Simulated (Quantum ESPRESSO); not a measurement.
# Collinear magnetic orders of MnCO3 with Quantum ESPRESSO, part 3 of 3

A self-consistent run ends on one state, which hangs on the start. Several orders of MnCO3 are started in Quantum ESPRESSO and their energies compared.

Quantum ESPRESSO 7.5; PBEsol; plane waves with GBRV 1.5 PBEsol potentials, no spin-orbit coupling.

So far, absolute magnetization (μB): step 2 (run 1, typed as ferro ++) 10; step 3 (start 2: antiferro +−) 9.50; step 5 (the lowest state again, with its states saved) 9.50.

## (6) Projections on atomic orbitals

Level of this step: PBEsol; plane waves with GBRV 1.5 PBEsol potentials, no spin-orbit coupling, projections on orthogonalised atomic orbitals (Quantum ESPRESSO).

projwfc.x projects the saved states on orthogonalised atomic orbitals of the pseudopotential files.

The log of the run:

```text
[banner, memory and clock lines left out]
Program PROJWFC v.7.5 starts

     [... lines left out ...]
     IMPORTANT: XC functional enforced from input :
     Exchange-correlation= PBESOL
                           (   1   4  10   8   0   0   0)
     Any further DFT definition will be discarded
     Please, verify this is what you really want

     G-vector sticks info

     Check: negative core charge=   -0.000031

     negative rho (up, down):  2.373E-04 2.373E-04

     Gaussian broadening (read from input): ngauss,degauss=   0    0.010000

     Calling projwave ....

  Problem Sizes
  natomwfc =           58
  nbnd     =           54
  nkstot   =           80
  npwx     =         2978
  nkb      =          130

     Atomic states used for projection
     (read from pseudopotential files):

     state #   1: atom   1 (Mn1), wfc  1 (l=0 m= 1)
     state #   2: atom   1 (Mn1), wfc  2 (l=1 m= 1)
     state #   3: atom   1 (Mn1), wfc  2 (l=1 m= 2)
     state #   4: atom   1 (Mn1), wfc  2 (l=1 m= 3)
     state #   5: atom   1 (Mn1), wfc  3 (l=0 m= 1)
     state #   6: atom   1 (Mn1), wfc  4 (l=2 m= 1)
     state #   7: atom   1 (Mn1), wfc  4 (l=2 m= 2)
     state #   8: atom   1 (Mn1), wfc  4 (l=2 m= 3)
     state #   9: atom   1 (Mn1), wfc  4 (l=2 m= 4)
     state #  10: atom   1 (Mn1), wfc  4 (l=2 m= 5)
     state #  11: atom   1 (Mn1), wfc  5 (l=1 m= 1)
     state #  12: atom   1 (Mn1), wfc  5 (l=1 m= 2)
     state #  13: atom   1 (Mn1), wfc  5 (l=1 m= 3)
     state #  14: atom   2 (Mn2), wfc  1 (l=0 m= 1)
     state #  15: atom   2 (Mn2), wfc  2 (l=1 m= 1)
     state #  16: atom   2 (Mn2), wfc  2 (l=1 m= 2)
     state #  17: atom   2 (Mn2), wfc  2 (l=1 m= 3)
     state #  18: atom   2 (Mn2), wfc  3 (l=0 m= 1)
     state #  19: atom   2 (Mn2), wfc  4 (l=2 m= 1)
     state #  20: atom   2 (Mn2), wfc  4 (l=2 m= 2)
     state #  21: atom   2 (Mn2), wfc  4 (l=2 m= 3)
     state #  22: atom   2 (Mn2), wfc  4 (l=2 m= 4)
     state #  23: atom   2 (Mn2), wfc  4 (l=2 m= 5)
     state #  24: atom   2 (Mn2), wfc  5 (l=1 m= 1)
     state #  25: atom   2 (Mn2), wfc  5 (l=1 m= 2)
     state #  26: atom   2 (Mn2), wfc  5 (l=1 m= 3)
     state #  27: atom   3 (C  ), wfc  1 (l=0 m= 1)
     state #  28: atom   3 (C  ), wfc  2 (l=1 m= 1)
     state #  29: atom   3 (C  ), wfc  2 (l=1 m= 2)
     state #  30: atom   3 (C  ), wfc  2 (l=1 m= 3)
     state #  31: atom   4 (C  ), wfc  1 (l=0 m= 1)
     state #  32: atom   4 (C  ), wfc  2 (l=1 m= 1)
     state #  33: atom   4 (C  ), wfc  2 (l=1 m= 2)
     state #  34: atom   4 (C  ), wfc  2 (l=1 m= 3)
     state #  35: atom   5 (O  ), wfc  1 (l=0 m= 1)
     state #  36: atom   5 (O  ), wfc  2 (l=1 m= 1)
     state #  37: atom   5 (O  ), wfc  2 (l=1 m= 2)
     state #  38: atom   5 (O  ), wfc  2 (l=1 m= 3)
     state #  39: atom   6 (O  ), wfc  1 (l=0 m= 1)
     state #  40: atom   6 (O  ), wfc  2 (l=1 m= 1)
     state #  41: atom   6 (O  ), wfc  2 (l=1 m= 2)
     state #  42: atom   6 (O  ), wfc  2 (l=1 m= 3)
     state #  43: atom   7 (O  ), wfc  1 (l=0 m= 1)
     state #  44: atom   7 (O  ), wfc  2 (l=1 m= 1)
     state #  45: atom   7 (O  ), wfc  2 (l=1 m= 2)
     state #  46: atom   7 (O  ), wfc  2 (l=1 m= 3)
     state #  47: atom   8 (O  ), wfc  1 (l=0 m= 1)
     state #  48: atom   8 (O  ), wfc  2 (l=1 m= 1)
     state #  49: atom   8 (O  ), wfc  2 (l=1 m= 2)
     state #  50: atom   8 (O  ), wfc  2 (l=1 m= 3)
     state #  51: atom   9 (O  ), wfc  1 (l=0 m= 1)
     state #  52: atom   9 (O  ), wfc  2 (l=1 m= 1)
     state #  53: atom   9 (O  ), wfc  2 (l=1 m= 2)
     state #  54: atom   9 (O  ), wfc  2 (l=1 m= 3)
     state #  55: atom  10 (O  ), wfc  1 (l=0 m= 1)
     state #  56: atom  10 (O  ), wfc  2 (l=1 m= 1)
     state #  57: atom  10 (O  ), wfc  2 (l=1 m= 2)
     state #  58: atom  10 (O  ), wfc  2 (l=1 m= 3)

 [... projections of the bands left out ...]

Lowdin Charges:

     Atom #   1: total charge =  14.5100, s =  2.3698, p =  6.8769, d =  5.2633,
                 spin up      =   9.6031, s =  1.2011,
[...]
spin up      =   1.6474, p =  1.2496, pz=  0.4231, px=  0.4132, py=  0.4132,
                 spin up      =   1.6474, d =  0.0000, dz2=  0.0000, dxz=  0.0000, dyz=  0.0000, dx2-y2=  0.0000, dxy=  0.0000,
                 spin down    =   1.6477, s =  0.3978,
                 spin down    =   1.6477, p =  1.2499, pz=  0.4234, px=  0.4133, py=  0.4133,
                 spin down    =   1.6477, d =  0.0000, dz2=  0.0000, dxz=  0.0000, dyz=  0.0000, dx2-y2=  0.0000, dxy=  0.0000,
                 polarization =  -0.0003, s = -0.0000, p = -0.0003, d =  0.0000,
     Atom #   5: total charge =   6.3447, s =  1.5730, p =  4.7717, d =  0.0000,
                 spin up      =   3.1725, s =  0.7865,
                 spin up      =   3.1725, p =  2.3860, pz=  0.8064, px=  0.8390, py=  0.7406,
                 spin up      =   3.1725, d =  0.0000, dz2=  0.0000, dxz=  0.0000, dyz=  0.0000, dx2-y2=  0.0000, dxy=  0.0000,
                 spin down    =   3.1722, s =  0.7865,
                 spin down    =   3.1722, p =  2.3857, pz=  0.8063, px=  0.8331, py=  0.7463,
                 spin down    =   3.1722, d =  0.0000, dz2=  0.0000, dxz=  0.0000, dyz=  0.0000, dx2-y2=  0.0000, dxy=  0.0000,
                 polarization =   0.0003, s = -0.0000, p =  0.0003, d =  0.0000,
     Atom #   6: total charge =   6.3447, s =  1.5730, p =  4.7717, d =  0.0000,
                 spin up      =   3.1725, s =  0.7865,
                 spin up      =   3.1725, p =  2.3860, pz=  0.8064, px=  0.8328, py=  0.7468,
                 spin up      =   3.1725, d =  0.0000, dz2=  0.0000, dxz=  0.0000, dyz=  0.0000, dx2-y2=  0.0000, dxy=  0.0000,
                 spin down    =   3.1722, s =  0.7865,
                 spin down    =   3.1722, p =  2.3857, pz=  0.8063, px=  0.8384, py=  0.7410,
                 spin down    =   3.1722, d =  0.0000, dz2=  0.0000, dxz=  0.0000, dyz=  0.0000, dx2-y2=  0.0000, dxy=  0.0000,
                 polarization =   0.0003, s = -0.0000, p =  0.0003, d =  0.0000,
     Atom #   7: total charge =   6.3447, s =  1.5730, p =  4.7717, d =  0.0000,
                 spin up      =   3.1725, s =  0.7865,
                 spin up      =   3.1725, p =  2.3860, pz=  0.8064, px=  0.6976, py=  0.8820,
                 spin up      =   3.1725, d =  0.0000, dz2=  0.0000, dxz=  0.0000, dyz=  0.0000, dx2-y2=  0.0000, dxy=  0.0000,
                 spin down    =   3.1722, s =  0.7865,
                 spin down    =   3.1722, p =  2.3857, pz=  0.8063, px=  0.6975, py=  0.8818,
                 spin down    =   3.1722, d =  0.0000, dz2=  0.0000, dxz=  0.0000, dyz=  0.0000, dx2-y2=  0.0000, dxy=  0.0000,
                 polarization =   0.0003, s = -0.0000, p =  0.0003, d =  0.0000,
     Atom #   8: total charge =   6.3447, s =  1.5730, p =  4.7717, d =  0.0000,
                 spin up      =   3.1722, s =  0.7865,
                 spin up      =   3.1722, p =  2.3857, pz=  0.8063, px=  0.6975, py=  0.8818,
                 spin up      =   3.1722, d =  0.0000, dz2=  0.0000, dxz=  0.0000, dyz=  0.0000, dx2-y2=  0.0000, dxy=  0.0000,
                 spin down    =   3.1725, s =  0.7865,
                 spin down    =   3.1725, p =  2.3860, pz=  0.8064, px=  0.6976, py=  0.8820,
                 spin down    =   3.1725, d =  0.0000, dz2=  0.0000, dxz=  0.0000, dyz=  0.0000, dx2-y2=  0.0000, dxy=  0.0000,
                 polarization =  -0.0003, s =  0.0000, p = -0.0003, d =  0.0000,
     Atom #   9: total charge =   6.3447, s =  1.5730, p =  4.7717, d =  0.0000,
                 spin up      =   3.1722, s =  0.7865,
                 spin up      =   3.1722, p =  2.3857, pz=  0.8063, px=  0.8331, py=  0.7463,
                 spin up      =   3.1722, d =  0.0000, dz2=  0.0000, dxz=  0.0000, dyz=  0.0000, dx2-y2=  0.0000, dxy=  0.0000,
                 spin down    =   3.1725, s =  0.7865,
                 spin down    =   3.1725, p =  2.3860, pz=  0.8064, px=  0.8390, py=  0.7406,
                 spin down    =   3.1725, d =  0.0000, dz2=  0.0000, dxz=  0.0000, dyz=  0.0000, dx2-y2=  0.0000, dxy=  0.0000,
                 polarization =  -0.0003, s =  0.0000, p = -0.0003, d =  0.0000,
     Atom #  10: total charge =   6.3447, s =  1.5730, p =  4.7717, d =  0.0000,
                 spin up      =   3.1722, s =  0.7865,
                 spin up      =   3.1722, p =  2.3857, pz=  0.8063, px=  0.8384, py=  0.7410,
                 spin up      =   3.1722, d =  0.0000, dz2=  0.0000, dxz=  0.0000, dyz=  0.0000, dx2-y2=  0.0000, dxy=  0.0000,
                 spin down    =   3.1725, s =  0.7865,
                 spin down    =   3.1725, p =  2.3860, pz=  0.8064, px=  0.8328, py=  0.7468,
                 spin down    =   3.1725, d =  0.0000, dz2=  0.0000, dxz=  0.0000, dyz=  0.0000, dx2-y2=  0.0000, dxy=  0.0000,
                 polarization =  -0.0003, s =  0.0000, p = -0.0003, d =  0.0000,
     Spilling Parameter:   0.0043
```

Run time: 3 s. Hardware: 4 MPI ranks of Arm Neoverse V2, shared host; peak memory 0.32 GiB.

| atom | moment in the sphere (μB) | Löwdin moment (μB) | Löwdin charge (e) |
| --- | --- | --- | --- |
| Mn1 | 4.155 | 4.696 | 14.510 |
| Mn2 | -4.155 | -4.696 | 14.510 |
| C3 | 0.000 | 0.000 | 3.295 |
| C4 | 0.000 | 0.000 | 3.295 |
| O5 | 0.000 | 0.000 | 6.345 |
| O6 | 0.000 | 0.000 | 6.345 |
| O7 | 0.000 | 0.000 | 6.345 |
| O8 | 0.000 | 0.000 | 6.345 |
| O9 | 0.000 | 0.000 | 6.345 |
| O10 | 0.000 | 0.000 | 6.345 |

## (7) What came out

```yaml
lowest_state_found: antiferromagnetic (from antiferro +-)
largest_site_moment: 4.16 μB
next_state_with_moments: ferromagnetic, 43.1 meV a seeded atom higher
```

The largest moment reads 4.16 μB in the sphere and 4.70 μB by Löwdin projection; a site moment hangs on how space is shared out. This is the lowest of 2 collinear or spinless starts, no proof of the ground state. No Hubbard term acts here. In such compounds local and semilocal functionals without one often delocalise the d electrons, and can shrink or lose moments and miss the size, sign and order of the couplings.

[Logs and program files are shortened in this print: banners, set-up blocks, solver, clock and traceback lines can be left out without a mark of their own.]

[Logs are printed without paths, hosts, clocks, repeated set-up lines and the standing remarks that a program may print on its own settings, such as how far it seeks lower states.]

[Hosts, paths, dates, database ids (printed as entryN), source tags and the programs' standing remarks are cut or masked in the printed files.]

[Where a cell is said to come from a database of computed structures, the database is the Materials Project.]
